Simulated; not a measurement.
# Optical response of Li

Aim: the dielectric function of Li, and the optical constants that follow from it.

Method: DFT, r2SCAN, plane-wave PAW, default files, scalar-relativistic, independent-particle optical response without local fields.

## 1. The starting structure

It takes space group Im-3m (No. 229, cubic). The conventional cell has a = 3.509 Å, b = 3.509 Å, c = 3.509 Å, α = 90.00°, β = 90.00°, γ = 90.00°. Li has 8 Li at 3.04 Å nearest.

## 2. Ground state and bands

The self-consistent density comes first; it also tells whether there is a gap, which decides the occupations and the need for a Drude term.

This step: DFT, r2SCAN, plane-wave PAW, default files, scalar-relativistic, ground state.

Contents of input.yaml:

```yaml
crystal:
  lattice:
    - [-1.75465, 1.75465, 1.75465]
    - [1.75465, -1.75465, 1.75465]
    - [1.75465, 1.75465, -1.75465]
  atoms:
    - { symbol: Li, position: [0.0, 0.0, 0.0] }
kpoints:
  mp_grid: { grid: [10, 10, 10] }
  band_path:
    path:
      - [[0.0, 0.0, 0.0], [0.5, -0.5, 0.5], [0.0, 0.0, 0.5], [0.0, 0.0, 0.0], [0.25, 0.25, 0.25], [0.5, -0.5, 0.5]]
      - [[0.25, 0.25, 0.25], [0.0, 0.0, 0.5]]
    npoints: 8
scf:
  occupations: { method: fermi_dirac, width: 0.05 }
  n_extra_bands: 6
hamiltonian:
  xc: r2scan
  pseudopotentials: { kind: paw }
output:
  forces: true
  stress: true
  populations: true
  write_bands: true
```

Started as:

```console
> dft run input.yaml --threads 4 --pin off --max-ram 8192MiB --backend cpu --events-out ev --progress --plain --runs-dir out
```

Log:

```text
scf.n_extra_bands = 6 over 2 filled bands (N_el = 3.0): the run solves 8 bands
Engine: dft, x86_64-unknown-linux-gnu
Pseudopotentials: kind: paw
Pseudopotential: Li, paw, valence charge 3, recommended cutoff 500 eV (meta_gga), Li.paw
Functional definition: r2SCAN
  parameter k0 = 0.174
  parameter k1 = 0.065
  parameter a1 = 4.9479
  exchange = r2scan_x(k0 = k0, k1 = k1, a1 = a1)
  correlation = r2scan_c
Crystal: 1 atoms, lattice volume = 21.609 Å³
Basis set: ecut = 500 eV, 555 PW (Γ), exchange–correlation on 96×96×96 points (64 copies of the dense FFT grid, shifted against one another)
Bands: 8, of which v1, the nominal top of the filled ones, is band 2 counted from 1 (1 counted from 0)
Symmetry: 48 space group operations
Space group: Im-3m (ITA 229), of the structure as read, at distance tolerance 2.8e-5 Å
k-points: 47 of 1000
Non-local potential: Li, projectors of the file, l = 0: 3, l = 1: 2, l = 2: 1
PAW form: soft (Blöchl's): semilocal exchange-correlation on the pseudo side does not see the compensation charge
PAW one-centre angular grid: Li, 302 points (default); XC on 327 of its mesh's 2665 points in the sphere
Initial density: superposition of atomic densities (neutral atoms: chi_scale 0, normalization atom), corrected by the library's trained network
Initial wavefunctions: pseudopotential atomic-orbital guess
Functional: x = r2scan, c = r2scan; τ floored in thin density (d = 2e-4 eV/Å³)
SCF iter   1: F=—  HF=-205.127761 eV  |F-HF|=—  |Δ(HF+E_count)|=         —  Δρ=2.20e-3  dr2=3.06e-4  dr2_τ=2.85e-4  ethr=1.77e-3  ⟨swp⟩=5.3  Hψ=2801  notcnv=0  defer=14
preconditioner: auto → none  [metal: Δε(μ)=0.101 eV  Ē_g=14.229 eV  σ=0.050 eV  W_gap=0.46  n_scr=0 (ndim 8)  ℏωp=8.0 eV  f_vac=0.000  D(μ)=0.72/eV (n_scr^D=0)]
SCF iter   2: F=—  HF=-205.127635 eV  |F-HF|=—  |Δ(HF+E_count)|=   1.26e-4  Δρ=1.02e-3  dr2=7.72e-5  dr2_τ=6.80e-6  ethr=1.02e-5  ⟨swp⟩=2.0  Hψ=1062  notcnv=0  defer=66
SCF iter   3: F=—  HF=-205.127645 eV  |F-HF|=—  |Δ(HF+E_count)|=   9.82e-6  Δρ=5.42e-5  dr2=3.44e-7  dr2_τ=1.60e-7  ethr=2.57e-6  ⟨swp⟩=2.0  Hψ=429  notcnv=0  defer=66
iter 4 did not close the SCF: its close was put off for the readings that it lacked (scf_convergence_deferred on its scf_iter line)
SCF iter   4: F=-205.127648 eV  HF=-205.127648 eV  |F-HF|=2.88e-10  |Δ(HF+E_count)|=   2.69e-6  Δρ=1.18e-5  dr2=7.76e-9  dr2_τ=1.57e-9  ethr=1.15e-8  ⟨swp⟩=2.0  Hψ=383  notcnv=0  defer=66
iter 5 did not close the SCF: its close was put off for the readings that it lacked (scf_convergence_deferred on its scf_iter line)
SCF iter   5: F=-205.127648 eV  HF=-205.127648 eV  |F-HF|=1.39e-9  |Δ(HF+E_count)|=   3.55e-9  Δρ=1.29e-6  dr2=1.11e-10  dr2_τ=1.63e-11  ethr=2.59e-10  ⟨swp⟩=2.0  Hψ=382  notcnv=0  defer=66
SCF iter   6: F=-205.127648 eV  HF=-205.127648 eV  |F-HF|=8.01e-12  |Δ(HF+E_count)|=   1.25e-9  Δρ=2.45e-7  dr2=4.18e-12  dr2_τ=1.93e-13  ethr=3.70e-12  ⟨swp⟩=5.0  Hψ=1622  notcnv=0
SCF 1 converged in 6 iterations: F = -205.127648 eV  dr2 = 4.18e-12
  greatest PAW one-centre occupation: 0.999 electrons in one spin orbital (limit 2), on the Li atom at site 0 (counted from 0), in its partial waves of l = 0
NSCF: frozen V_eff on 50 k-points
SCF converged after 6 iterations
Free energy (F): -205.127648 eV
Harris-Foulkes:  -205.127648 eV  (|F-HF|=8.01e-12)
Internal energy: -205.121890 eV  (E = F + TS)
E sigma→0 (E₀):  -205.124769 eV
Entropy (-TS):   -0.005758 eV (-5.758 meV/atom)
Fermi energy:    0.897929 eV
--- Per-component energies (eV) ---
  E_band       = -95.245305
  E_kinetic    = 21.038751
  E_local      = -134.192221  (includes V_loc(G=0)·N_el)
  E_nonlocal   = -33.339546
  E_hartree    = 39.926747
  E_xc         = -9.543499
  E_vxc        = -13.601869  (∫ρ·V_xc dr)
  E_paw        = -21.814433  (= ΣΔE_a)
  E_vpaw       = -15.832491  (= ΣTr[D̂ρ^β])
  E_aug_tail   = -0.000094  (compensation charges beyond the density's cutoff)
  E_vtau       = 0.828650  (kinetic-family band-sum trace: ∫τ·v_τ [+ j·A + Jᵃ·Aᵃ] dr)
  E_ewald      = -67.197595
  E_smearing   = -0.005758  (= −TS)
  E_closure    = -0.000000  (closes the sum)
  Σ components = -205.127648   (vs F -205.127648, Δ=0.00e0)
--- Forces (eV/Å), atoms counted from 1 ---
  atom   1  Li     0.00000000     0.00000000     0.00000000
  max |Σ_I F_I| component: 1.86e-33 eV/Å
--- Stress (GPa, compression-positive) ---
       -0.306875       0.000000      -0.000000
       -0.000000      -0.306875      -0.000000
       -0.000000      -0.000000      -0.306875
  P = ⅓ Tr σ = -0.3069 GPa (-3.069 kbar)
--- Band table (eV; the first three rows and the last of 47) ---
  k-point 0: bands = ["-47.3332", "-2.9644", "16.4027", "16.4027", "16.4027", "20.6840", "20.6840", "20.6840"]
  k-point 1: bands = ["-47.3316", "-2.7599", "14.9046", "15.4564", "16.0271", "18.9536", "18.9574", "20.7790"]
  k-point 2: bands = ["-47.3277", "-2.1469", "11.6052", "13.9987", "15.1172", "17.1579", "18.2673", "20.8460"]
  k-point 46: bands = ["-47.3064", "6.7345", "6.7345", "6.7345", "8.7993", "8.7993", "15.0166", "30.6117"]
--- Löwdin populations: 1 site ---
  site symbol       q [e]
     0     Li      2.9167
  spilling = 0.027770 (of n_electrons = 3.000000)
```

The job ended after 1.5 s (4 threads of Intel Xeon at 2.50GHz (Skylake/Cascade Lake), shared host; peak memory 0.3 GiB; 3.8 s of CPU time).

Numbers from this step:

| Quantity | Value |
| --- | --- |
| free energy | -205.1276 eV |
| Fermi energy | 0.8979 eV |
| electrons | 3 |
| symmetry operations | 48 |
| pressure | -0.3069 GPa |
| volume | 21.61 Å³ |
| gap on the path | 0 eV |

There are states at the Fermi level within the smearing, so the occupations stay smeared and the carriers get a Drude term. The cell is left with a pressure of -0.3 GPa, as it stands unrelaxed at this level.

The electronic bands at the labelled points (eV, zero at the Fermi level; # counts the bands kept):

| point | #1 | #2 | #3 | #4 |
| --- | --- | --- | --- | --- |
| Γ | -3.86 | 15.51 | 15.51 | 15.51 |
| halfway | -1.27 | 8.97 | 8.97 | 11.20 |
| H | 5.84 | 5.84 | 5.84 | 7.90 |
| halfway | 1.89 | 3.95 | 7.41 | 11.31 |
| N | 0.28 | 3.23 | 10.98 | 12.45 |
| halfway | -2.59 | 9.02 | 12.47 | 13.73 |
| Γ | -3.86 | 15.51 | 15.51 | 15.51 |
| halfway | -1.95 | 9.11 | 9.11 | 10.78 |
| P | 3.52 | 3.52 | 3.52 | 8.66 |
| halfway | 2.70 | 2.70 | 6.25 | 13.46 |
| H | 5.84 | 5.84 | 5.84 | 7.90 |
| jump to P | 3.52 | 3.52 | 3.52 | 8.66 |
| halfway | 1.09 | 3.37 | 7.55 | 9.63 |
| N | 0.28 | 3.23 | 10.98 | 12.45 |

The electronic bands as a text plot (rows in eV, shown from -3.9 to 7.9 only):

```
    7.7 |       *   **                                    *
    7.2 |                *      *           *
    6.7 |        **     *
    6.2 |          *   *                          *******    *
    5.7 |           ***                      **          **
    5.2 |             *        *                 *       *  *
    4.7 |              *                       *
    4.2 |          *    *                               *  *
    3.7 |              * **   *                 *          *
    3.2 |                  ***                        **    *****
    2.8 |               *                        *   *     *
    2.3 |        **                               ***       *
    1.8 |                *                     *             *
    1.3 |                 *
    0.8 |                  *                                  *
    0.3 |       *           **               **                **
   -0.2 |                     *
   -0.7 |                                   *
   -1.2 |     **               *
   -1.7 |                       *
   -2.1 |                                  *
   -2.6 |    *                   *       **
   -3.1 |  **                     *
   -3.6 |**                        ******
         Γ           H       N        Γ         P        H|P    N
```

## 3. Spectrum

With the density converged, the vertical transitions are summed over the zone.

This step: DFT, r2SCAN, plane-wave PAW, default files, scalar-relativistic, independent-particle optical response without local fields.

input.yaml, the sections that differ from step 2:

```yaml
kpoints:
  mp_grid: { grid: [13, 13, 13] }
scf:
  occupations: { method: fermi_dirac, width: 0.05 }
output:
  optics:
    e_range: [0, 14]
    de: 0.05
    sigma: 0.1
    drude_damping: 0.05
    nscf_kmesh: { grid: [16, 16, 16] }
    bands: { spectra_wanted_up_to: 14 }
# crystal, hamiltonian: as in step 2
```

Log:

```text
[...]
Crystal: 1 atoms, lattice volume = 21.609 Å³
Basis set: ecut = 500 eV, 555 PW (Γ), exchange–correlation on 96×96×96 points (64 copies of the dense FFT grid, shifted against one another)
Bands: 6, of which v1, the nominal top of the filled ones, is band 2 counted from 1 (1 counted from 0)
Symmetry: 48 space group operations
[...]
k-points: 84 of 2197
[...]
SCF iter   1: F=—  HF=-205.135566 eV  |F-HF|=—  |Δ(HF+E_count)|=         —  Δρ=2.19e-3  dr2=3.05e-4  dr2_τ=2.84e-4  ethr=1.77e-3  ⟨swp⟩=5.5  Hψ=4263  notcnv=0
[...]
SCF iter   6: F=-205.135509 eV  HF=-205.135509 eV  |F-HF|=8.24e-12  |Δ(HF+E_count)|=   1.34e-9  Δρ=2.55e-7  dr2=4.64e-12  dr2_τ=2.27e-13  ethr=1.00e-12  ⟨swp⟩=3.2  Hψ=1166  notcnv=0
SCF 1 converged in 6 iterations: F = -205.135509 eV  dr2 = 4.64e-12
[...]
NSCF: frozen V_eff on 145 k-points
output.optics: what the bands over the 10 summed would add to eps1, eps2 and the energy-loss function is held between a lower and an upper bound (4 Lanczos steps). eps1, eps2 and their loss function (loss_summed_bands) are given on every row as the summed bands alone make them. Along an axis, on a row where the two bounds hold the loss function to about 1 % of the greater of itself and 0.5 % of |1/eps|, its cell (loss_completed) is given, with the completed eps1 and eps2 that it is formed of (a cell that is left empty reads nan in the table and null in the record). The two bounds hold it so along every axis on all 280 rows up to 14.000 eV. [rest of the remark cut]
SCF converged after 6 iterations
Free energy (F): -205.135509 eV
[...]
Internal energy: -205.132036 eV  (E = F + TS)
E sigma→0 (E₀):  -205.133773 eV
Entropy (-TS):   -0.003473 eV (-3.473 meV/atom)
Fermi energy:    0.931354 eV
[...]
--- Band table (eV; the first three rows and the last of 84) ---
[...]
```

Wall time 9 s (4 threads); peak memory 0.62 GiB.

Numbers from this step:

```
main peak of the optical conductivity above 1 eV, first axis : 4.944 eV
centre of weight of the strongest loss peak in the window    : 7.393 eV
Drude plasma energy, first axis                              : 6.894 eV
bands summed                                                 : 10
spectra valid up to                                          : 23.92 eV
program's estimate of the k-sum error in Im epsilon          : 0.46 %
electrons in the f-sum                                       : 1.752
```

Table of Im ε, any direction by photon energy; read off at these points:

photon energy (eV), Im ε, any direction and a bar:
```
      0.5       18.8 ##############################
      1.0        2.4 ####
      1.5        0.7 #
      2.0        0.3 
      2.5        0.2 
      3.0        0.1 
      3.5        0.2 
      4.0        0.7 #
      4.5        0.9 #
      5.0        0.8 #
      5.5        0.7 #
      6.0        0.5 #
      6.5        0.4 
      7.0        0.3 
      7.5        0.3 
      8.0        0.3 
      8.5        0.3 
      9.0        0.2 
      9.5        0.2 
     10.0        0.2 
     10.5        0.2 
     11.0        0.2 
     11.5        0.1 
     12.0        0.1 
     12.5        0.1 
     13.0        0.1 
     13.5        0.1 
     14.0        0.1
```

Table of Re ε, any direction by photon energy:

| photon energy (eV) | Re ε, any direction |
| --- | --- |
| 0.5 | -187 |
| 1.0 | -46.0 |
| 1.5 | -19.7 |
| 2.0 | -10.4 |
| 2.5 | -6.10 |
| 3.0 | -3.67 |
| 3.5 | -2.02 |
| 4.0 | -1.15 |
| 4.5 | -0.909 |
| 5.0 | -0.743 |
| 5.5 | -0.606 |
| 6.0 | -0.436 |
| 6.5 | -0.251 |
| 7.0 | -0.0691 |
| 7.5 | 0.105 |
| 8.0 | 0.199 |
| 8.5 | 0.258 |
| 9.0 | 0.320 |
| 9.5 | 0.387 |
| 10.0 | 0.442 |
| 10.5 | 0.485 |
| 11.0 | 0.522 |
| 11.5 | 0.555 |
| 12.0 | 0.590 |
| 12.5 | 0.623 |
| 13.0 | 0.641 |
| 13.5 | 0.659 |
| 14.0 | 0.673 |

Values under 1 per cm are given as 1. Absorption coefficient, any direction against photon energy:

| photon energy (eV) | absorption coefficient, any direction (1/cm) |
| --- | --- |
| 0.5 | 6.9e5 |
| 1.0 | 6.9e5 |
| 1.5 | 6.7e5 |
| 2.0 | 6.5e5 |
| 2.5 | 6.3e5 |
| 3.0 | 5.8e5 |
| 3.5 | 5.0e5 |
| 4.0 | 4.5e5 |
| 4.5 | 4.7e5 |
| 5.0 | 4.9e5 |
| 5.5 | 4.8e5 |
| 6.0 | 4.5e5 |
| 6.5 | 3.9e5 |
| 7.0 | 3.1e5 |
| 7.5 | 2.3e5 |
| 8.0 | 2.2e5 |
| 8.5 | 2.0e5 |
| 9.0 | 1.7e5 |
| 9.5 | 1.5e5 |
| 10.0 | 1.4e5 |
| 10.5 | 1.3e5 |
| 11.0 | 1.2e5 |
| 11.5 | 1.1e5 |
| 12.0 | 1.0e5 |
| 12.5 | 99352 |
| 13.0 | 97388 |
| 13.5 | 93945 |
| 14.0 | 86935 |

Table of loss function −Im 1/ε at q → 0, any direction by energy loss; read off at these points:

| energy loss (eV) | loss function −Im 1/ε at q → 0, any direction |
| --- | --- |
| 0.50 | 5.3e-4 |
| 0.75 | 8.2e-4 |
| 1.00 | 0.00112 |
| 1.25 | 0.00145 |
| 1.50 | 0.00181 |
| 1.75 | 0.00223 |
| 2.00 | 0.00273 |
| 2.25 | 0.00333 |
| 2.50 | 0.00408 |
| 2.75 | 0.00511 |
| 3.00 | 0.00727 |
| 3.25 | 0.0133 |
| 3.50 | 0.0481 |
| 3.75 | 0.194 |
| 4.00 | 0.385 |
| 4.25 | 0.487 |
| 4.50 | 0.549 |
| 4.75 | 0.608 |
| 5.00 | 0.671 |
| 5.25 | 0.736 |
| 5.50 | 0.821 |
| 5.75 | 0.946 |
| 6.00 | 1.13 |
| 6.25 | 1.41 |
| 6.50 | 1.82 |
| 6.75 | 2.42 |
| 7.00 | 3.16 |
| 7.25 | 3.60 |
| 7.50 | 3.20 |
| 7.75 | 2.65 |
| 8.00 | 2.36 |
| 8.25 | 2.15 |
| 8.50 | 1.94 |
| 8.75 | 1.71 |
| 9.00 | 1.48 |
| 9.25 | 1.25 |
| 9.50 | 1.05 |
| 9.75 | 0.911 |
| 10.00 | 0.808 |
| 10.25 | 0.723 |
| 10.50 | 0.649 |
| 10.75 | 0.586 |
| 11.00 | 0.532 |
| 11.25 | 0.481 |
| 11.50 | 0.432 |
| 11.75 | 0.389 |
| 12.00 | 0.352 |
| 12.25 | 0.322 |
| 12.50 | 0.308 |
| 12.75 | 0.297 |
| 13.00 | 0.279 |
| 13.25 | 0.264 |
| 13.50 | 0.251 |
| 13.75 | 0.235 |
| 14.00 | 0.218 |

Reflectivity at normal incidence, any direction against photon energy; read off at these points:

| photon energy (eV) | reflectivity at normal incidence, any direction (%) |
| --- | --- |
| 0.5 | 98.6 |
| 1.0 | 98.5 |
| 1.5 | 98.5 |
| 2.0 | 98.4 |
| 2.5 | 98.3 |
| 3.0 | 97.8 |
| 3.5 | 91.2 |
| 4.0 | 58.1 |
| 4.5 | 46.5 |
| 5.0 | 42.9 |
| 5.5 | 42.4 |
| 6.0 | 41.8 |
| 6.5 | 38.6 |
| 7.0 | 30.8 |
| 7.5 | 18.4 |
| 8.0 | 12.6 |
| 8.5 | 10.0 |
| 9.0 | 7.69 |
| 9.5 | 5.62 |
| 10.0 | 4.30 |
| 10.5 | 3.43 |
| 11.0 | 2.80 |
| 11.5 | 2.30 |
| 12.0 | 1.86 |
| 12.5 | 1.52 |
| 13.0 | 1.34 |
| 13.5 | 1.19 |
| 14.0 | 1.06 |

At chosen wavelengths:

| wavelength (nm) | n | k | R (%) | 1/α |
| --- | --- | --- | --- | --- |
| 1064 | 0.13 | 5.795 | 98.5 | 15 nm |
| 800 | 0.07 | 4.284 | 98.5 | 15 nm |
| 633 | 0.05 | 3.308 | 98.4 | 15 nm |
| 405 | 0.03 | 1.855 | 97.7 | 17 nm |
| 308 | 0.32 | 1.110 | 57.0 | 22 nm |
| 248 | 0.42 | 0.958 | 42.9 | 21 nm |
| 193 | 0.32 | 0.620 | 39.3 | 25 nm |

A polished face would reflect 98 % of daylight and look near white (CIE x = 0.313, y = 0.329 under D65).

## 4. Summary of results

* gap on the path: 0 eV
* main peak of the optical conductivity above 1 eV, first axis: 4.94 eV
* Drude plasma energy, first axis: 6.89 eV
* centre of weight of the strongest loss peak in the window, first axis: 7.39 eV

**Reading.** At this level (r2SCAN, independent particles) Li is a metal with a Drude plasma energy of 6.9 eV; it reflects 98 % at 550 nm. Along x the bare Drude plasma energy is 6.9 eV; Re ε first rises through zero at 7.19 eV. The strongest loss structure up to 14 eV has its centre of weight at 7.4 eV; a free-electron gas of the 1.8 electrons in the f-sum would put its plasmon at 10.6 eV. A polished face would reflect 98 % of daylight and look near white (CIE x = 0.313, y = 0.329 under D65). In the base run ε includes the program's bounded estimate of what the bands above those summed add. The carriers' damping of 0.05 eV is typed, not computed; at 0.8 eV the carriers give 100 % of Im ε along the first axis; the rest comes from the sum over bands, which at low energy also holds close bands and the noise of the mesh. The Fermi-Dirac width of 0.05 eV acts as an electron temperature of 580 K in the carriers' term.

[Logs are printed without paths, hosts, clocks, repeated set-up lines and the standing remarks that a program may print on its own settings, such as how far it seeks lower states.]

[Hosts, paths, dates, database ids (printed as entryN), source tags and the programs' standing remarks are cut or masked in the printed files.]
